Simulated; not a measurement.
## Collinear magnetic orders of GaFe3

Does GaFe3 prefer parallel or opposed moments?

Program: an electronic-structure code. Level of theory: PBEsol; plane-wave spin-polarised DFT, collinear, default PAW files, self-consistent single point. Results are calculated unless marked as measured.

This is a report of a sequence of runs, with most program output left out.

## 1. The starting structure

Symmetry: P6_3/mmc, No. 194, hexagonal system. Conventional cell: a = 5.164 Å, b = 5.164 Å, c = 4.218 Å, α = 90.00°, β = 90.00°, γ = 120.00°. Ga has 12 Fe at 2.58 to 2.62 Å nearest. Nearest to Fe lie 8 Fe at 2.47 to 2.69 Å and 4 Ga at 2.58 to 2.62 Å. Farther neighbours are not listed.

Coordinates:

```cif
data_structure
_symmetry_space_group_name_H-M 'P6_3/mmc'
_symmetry_Int_Tables_number 194
_cell_length_a 5.1637
_cell_length_b 5.1637
_cell_length_c 4.2183
_cell_angle_alpha 90.000
_cell_angle_beta 90.000
_cell_angle_gamma 120.000
_cell_volume 97.41
loop_
_atom_site_label
_atom_site_type_symbol
_atom_site_symmetry_multiplicity
_atom_site_Wyckoff_symbol
_atom_site_fract_x
_atom_site_fract_y
_atom_site_fract_z
_atom_site_occupancy
Ga1 Ga 2 d 0.33333 0.66667 0.75000 1
Fe1 Fe 6 h 0.84029 0.15971 0.75000 1
```

## 2. Run 1 (ferro ++++++)

The first start has every moment pointing the same way.

Contents of input.yaml:

```yaml
crystal:
  lattice:
    - [5.1636928254, 0.0, 0.0]
    - [-2.5818464127, 4.4718891642, 0.0]
    - [0.0, 0.0, 4.21834133]
  atoms:
    - { symbol: Ga, position: [0.33333333, 0.66666667, 0.75] }
    - { symbol: Ga, position: [0.66666667, 0.33333333, 0.25] }
    - { symbol: Fe, position: [0.8402868, 0.1597132, 0.75], spin: 2.8 }
    - { symbol: Fe, position: [0.8402868, 0.68057361, 0.75], spin: 2.8 }
    - { symbol: Fe, position: [0.31942639, 0.1597132, 0.75], spin: 2.8 }
    - { symbol: Fe, position: [0.1597132, 0.8402868, 0.25], spin: 2.8 }
    - { symbol: Fe, position: [0.1597132, 0.31942639, 0.25], spin: 2.8 }
    - { symbol: Fe, position: [0.68057361, 0.8402868, 0.25], spin: 2.8 }
magnetization:
  spin_polarized: true
kpoints:
  mp_grid: { grid: [8, 8, 8] }
hamiltonian:
  xc: pbesol
scf:
  occupations: { method: fermi_dirac, width: 0.1 }
  lower_state_search: "off"
checkpoint:
  write: ground.run
  compress: false
  write_wavefunctions: false
  write_every: 100000
```

Launch:

```
> dft run input.yaml --threads 4 --pin off --max-ram 8192MiB --backend cpu --events-out ev --progress --plain --runs-dir out
```

It took 21 s on 4 threads of Arm Neoverse V1, shared host; peak memory 0.84 GiB; 80 s of CPU time.

Site moment by atom:

| atom | site moment (μB) |
| --- | --- |
| Ga1 | -0.10 |
| Ga2 | -0.10 |
| Fe3 | 2.24 |
| Fe4 | 2.24 |
| Fe5 | 2.24 |
| Fe6 | 2.24 |
| Fe7 | 2.24 |
| Fe8 | 2.24 |

The run ends ferromagnetic, with moments up to 2.24 μB.

## 3. Run 2 (antiferro ++−−−+)

Now an order with opposed moments, at the same cutoff and smearing.

input.yaml, the sections that differ from step 2:

```yaml
crystal:
  lattice:
    - [5.1636928254, 0.0, 0.0]
    - [-2.5818464127, 4.4718891642, 0.0]
    - [0.0, 0.0, 4.21834133]
  atoms:
    - { symbol: Ga, position: [0.33333333, 0.66666667, 0.75] }
    - { symbol: Ga, position: [0.66666667, 0.33333333, 0.25] }
    - { symbol: Fe, position: [0.8402868, 0.1597132, 0.75], spin: 2.8 }
    - { symbol: Fe, position: [0.8402868, 0.68057361, 0.75], spin: 2.8 }
    - { symbol: Fe, position: [0.31942639, 0.1597132, 0.75], spin: -2.8 }
    - { symbol: Fe, position: [0.1597132, 0.8402868, 0.25], spin: -2.8 }
    - { symbol: Fe, position: [0.1597132, 0.31942639, 0.25], spin: -2.8 }
    - { symbol: Fe, position: [0.68057361, 0.8402868, 0.25], spin: 2.8 }
# magnetization, kpoints, hamiltonian, scf, checkpoint: as in step 2
```

It took 1.9 min on 4 threads; peak memory 1.4 GiB.

Site moment by atom:

| atom | site moment (μB) |
| --- | --- |
| Ga1 | 0.00 |
| Ga2 | 0.00 |
| Fe3 | 1.89 |
| Fe4 | 1.89 |
| Fe5 | -1.89 |
| Fe6 | -1.89 |
| Fe7 | -1.89 |
| Fe8 | 1.89 |

The run ends antiferromagnetic, with moments up to 1.89 μB, 128 meV an atom above the first run in free energy.

## 4. Order 3, typed as antiferro +++−−−

The density is converged from the given moments; the state reached depends on that start.

input.yaml, the sections that differ from step 3:

```yaml
crystal:
  lattice:
    - [5.1636928254, 0.0, 0.0]
    - [-2.5818464127, 4.4718891642, 0.0]
    - [0.0, 0.0, 4.21834133]
  atoms:
    - { symbol: Ga, position: [0.33333333, 0.66666667, 0.75] }
    - { symbol: Ga, position: [0.66666667, 0.33333333, 0.25] }
    - { symbol: Fe, position: [0.8402868, 0.1597132, 0.75], spin: 2.8 }
    - { symbol: Fe, position: [0.8402868, 0.68057361, 0.75], spin: 2.8 }
    - { symbol: Fe, position: [0.31942639, 0.1597132, 0.75], spin: 2.8 }
    - { symbol: Fe, position: [0.1597132, 0.8402868, 0.25], spin: -2.8 }
    - { symbol: Fe, position: [0.1597132, 0.31942639, 0.25], spin: -2.8 }
    - { symbol: Fe, position: [0.68057361, 0.8402868, 0.25], spin: -2.8 }
# magnetization, kpoints, hamiltonian, scf, checkpoint: as in step 3
```

Elapsed: 45 s, on 4 threads; peak memory 0.86 GiB.

Site moment by atom:

| atom | site moment (μB) |
| --- | --- |
| Ga1 | -0.01 |
| Ga2 | 0.01 |
| Fe3 | 1.87 |
| Fe4 | 1.87 |
| Fe5 | 1.87 |
| Fe6 | -1.87 |
| Fe7 | -1.87 |
| Fe8 | -1.87 |

The run ends antiferromagnetic, with moments up to 1.87 μB, 109 meV an atom above the first run in free energy.

## 5. Start 4: antiferro q=(0,0,1/2) +−+−+−+−+−−+

Wavevectors q are in fractions of the reciprocal vectors of the first cell as typed.

This order needs a doubled cell of 16 atoms.

Contents of input.yaml:

```yaml
crystal:
  lattice:
    - [5.1636928254, 0.0, 0.0]
    - [-2.5818464127, 4.4718891642, 0.0]
    - [0.0, 0.0, 8.43668266]
  atoms:
    - { symbol: Ga, position: [0.33333333, 0.66666667, 0.375] }
    - { symbol: Ga, position: [0.33333333, 0.66666667, 0.875] }
    - { symbol: Ga, position: [0.66666667, 0.33333333, 0.125] }
    - { symbol: Ga, position: [0.66666667, 0.33333333, 0.625] }
    - { symbol: Fe, position: [0.8402868, 0.1597132, 0.375], spin: 2.8 }
    - { symbol: Fe, position: [0.8402868, 0.1597132, 0.875], spin: -2.8 }
    - { symbol: Fe, position: [0.8402868, 0.68057361, 0.375], spin: 2.8 }
    - { symbol: Fe, position: [0.8402868, 0.68057361, 0.875], spin: -2.8 }
    - { symbol: Fe, position: [0.31942639, 0.1597132, 0.375], spin: 2.8 }
    - { symbol: Fe, position: [0.31942639, 0.1597132, 0.875], spin: -2.8 }
    - { symbol: Fe, position: [0.1597132, 0.8402868, 0.125], spin: 2.8 }
    - { symbol: Fe, position: [0.1597132, 0.8402868, 0.625], spin: -2.8 }
    - { symbol: Fe, position: [0.1597132, 0.31942639, 0.125], spin: 2.8 }
    - { symbol: Fe, position: [0.1597132, 0.31942639, 0.625], spin: -2.8 }
    - { symbol: Fe, position: [0.68057361, 0.8402868, 0.125], spin: -2.8 }
    - { symbol: Fe, position: [0.68057361, 0.8402868, 0.625], spin: 2.8 }
magnetization:
  spin_polarized: true
kpoints:
  mp_grid: { grid: [8, 8, 4] }
hamiltonian:
  xc: pbesol
scf:
  occupations: { method: fermi_dirac, width: 0.1 }
  lower_state_search: "off"
checkpoint:
  write: ground.run
  compress: false
  write_wavefunctions: false
  write_every: 100000
```

Elapsed: 3.2 min, on 4 threads; peak memory 2.9 GiB.

The run ends antiferromagnetic, with moments up to 2.07 μB, 97.3 meV an atom above the first run in free energy.

## 6. Order 5, typed as antiferro q=(0,1/2,0) +−+−+−−+−+−+

A self-consistent run from these starting moments shows which magnetic state they lead to.

The cell is doubled to 16 atoms to hold this order.

This run holds the same structure in another cell (b 5.164 → 10.327 Å, c 8.437 → 4.218 Å).

Contents of input.yaml:

```yaml
crystal:
  lattice:
    - [5.1636928254, 0.0, 0.0]
    - [-5.1636928254, 8.9437783284, 0.0]
    - [0.0, 0.0, 4.21834133]
  atoms:
    - { symbol: Ga, position: [0.33333333, 0.333333335, 0.75] }
    - { symbol: Ga, position: [0.33333333, 0.833333335, 0.75] }
    - { symbol: Ga, position: [0.66666667, 0.166666665, 0.25] }
    - { symbol: Ga, position: [0.66666667, 0.666666665, 0.25] }
    - { symbol: Fe, position: [0.8402868, 0.0798566, 0.75], spin: 2.8 }
    - { symbol: Fe, position: [0.8402868, 0.5798566, 0.75], spin: -2.8 }
    - { symbol: Fe, position: [0.8402868, 0.340286805, 0.75], spin: 2.8 }
    - { symbol: Fe, position: [0.8402868, 0.840286805, 0.75], spin: -2.8 }
    - { symbol: Fe, position: [0.31942639, 0.0798566, 0.75], spin: 2.8 }
    - { symbol: Fe, position: [0.31942639, 0.5798566, 0.75], spin: -2.8 }
    - { symbol: Fe, position: [0.1597132, 0.4201434, 0.25], spin: -2.8 }
    - { symbol: Fe, position: [0.1597132, 0.9201434, 0.25], spin: 2.8 }
    - { symbol: Fe, position: [0.1597132, 0.159713195, 0.25], spin: -2.8 }
    - { symbol: Fe, position: [0.1597132, 0.659713195, 0.25], spin: 2.8 }
    - { symbol: Fe, position: [0.68057361, 0.4201434, 0.25], spin: -2.8 }
    - { symbol: Fe, position: [0.68057361, 0.9201434, 0.25], spin: 2.8 }
magnetization:
  spin_polarized: true
kpoints:
  mp_grid: { grid: [8, 4, 8] }
hamiltonian:
  xc: pbesol
scf:
  occupations: { method: fermi_dirac, width: 0.1 }
  lower_state_search: "off"
checkpoint:
  write: ground.run
  compress: false
  write_wavefunctions: false
  write_every: 100000
```

It took 94 s on 4 threads; peak memory 2.7 GiB; 6.2 min of CPU time.

The run ends antiferromagnetic, with moments up to 2.24 μB, 99.7 meV an atom above the first run in free energy.

## 7. Run 6 (antiferro q=(0,1/2,0) +−+−+−+−+−−+)

This order needs a doubled cell of 16 atoms.

Edit input.yaml of step 6 so:

```diff
@@ -16,6 +16,6 @@
     - { symbol: Fe, position: [0.31942639, 0.5798566, 0.75], spin: -2.8 }
-    - { symbol: Fe, position: [0.1597132, 0.4201434, 0.25], spin: -2.8 }
-    - { symbol: Fe, position: [0.1597132, 0.9201434, 0.25], spin: 2.8 }
-    - { symbol: Fe, position: [0.1597132, 0.159713195, 0.25], spin: -2.8 }
-    - { symbol: Fe, position: [0.1597132, 0.659713195, 0.25], spin: 2.8 }
+    - { symbol: Fe, position: [0.1597132, 0.4201434, 0.25], spin: 2.8 }
+    - { symbol: Fe, position: [0.1597132, 0.9201434, 0.25], spin: -2.8 }
+    - { symbol: Fe, position: [0.1597132, 0.159713195, 0.25], spin: 2.8 }
+    - { symbol: Fe, position: [0.1597132, 0.659713195, 0.25], spin: -2.8 }
     - { symbol: Fe, position: [0.68057361, 0.4201434, 0.25], spin: -2.8 }
```

Run time: 4.7 min. Hardware: 4 threads; peak memory 3.3 GiB; 19 min of CPU time.

The run ends antiferromagnetic, with moments up to 2.13 μB, 95.7 meV an atom above the first run in free energy.

## 8. Ranking

Lowest of the starts tried; no proof of the ground state. Ranking, by row:

| typed order | final state | order kept | energy over the lowest (meV an atom) | energy (meV a magnetic atom) | largest moment (μB) | net moment (μB a cell) | atoms |
| --- | --- | --- | --- | --- | --- | --- | --- |
| ferro ++++++ | ferromagnetic | yes | 0 | 0 | 2.236 | 13.13 | 8 |
| antiferro q=(0,1/2,0) +-+-+-+-+--+ | antiferromagnetic | yes | 95.69 | 127.6 | 2.126 | 0 | 16 |
| antiferro q=(0,0,1/2) +-+-+-+-+--+ | antiferromagnetic | yes | 97.3 | 129.7 | 2.067 | 0 | 16 |
| antiferro q=(0,1/2,0) +-+-+--+-+-+ | antiferromagnetic | yes | 99.67 | 132.9 | 2.243 | 0 | 16 |
| antiferro +++--- | antiferromagnetic | yes | 108.8 | 145.1 | 1.867 | 0 | 8 |
| antiferro ++---+ | antiferromagnetic | yes | 128.2 | 171 | 1.887 | 0 | 8 |

## 9. What came out

* lowest state found: ferromagnetic (typed ferro ++++++)
* largest site moment in that state: 2.24 μB
* net moment a cell in that state: 13.1 μB
* next state: antiferromagnetic, 128 meV a magnetic atom higher

In words: Of the runs that finished, the ferromagnetic state from the start «ferro ++++++» lies lowest, with moments up to 2.24 μB, 128 meV a magnetic atom below the next, an antiferromagnetic state. The moment on Fe6 and its copies runs from 1.83 to 2.24 μB over the orders, so it hangs on the order, and a model of rigid spins is rough.

What this leaves open: Only free energies at a smearing of 0.1 eV are compared; with states at the Fermi level the differences shift at zero width. Only 6 distinct collinear end states were compared; further patterns, canted and longer-period orders are not in the ranking. The cell is a computed entry of a database, at its computed volume; whether it is the phase that this substance takes at low temperature was not checked, so the results belong to this structure alone. The program's own search for lower states was off in the run that this rests on.

[Logs and program files are shortened in this print: banners, set-up blocks, solver, clock and traceback lines can be left out without a mark of their own.]

[Logs are printed without paths, hosts, clocks, repeated set-up lines and the standing remarks that a program may print on its own settings, such as how far it seeks lower states.]

[Hosts, paths, dates, database ids (printed as entryN), source tags and the programs' standing remarks are cut or masked in the printed files.]

[Where a cell is said to come from a database of computed structures, the database is the Materials Project.]
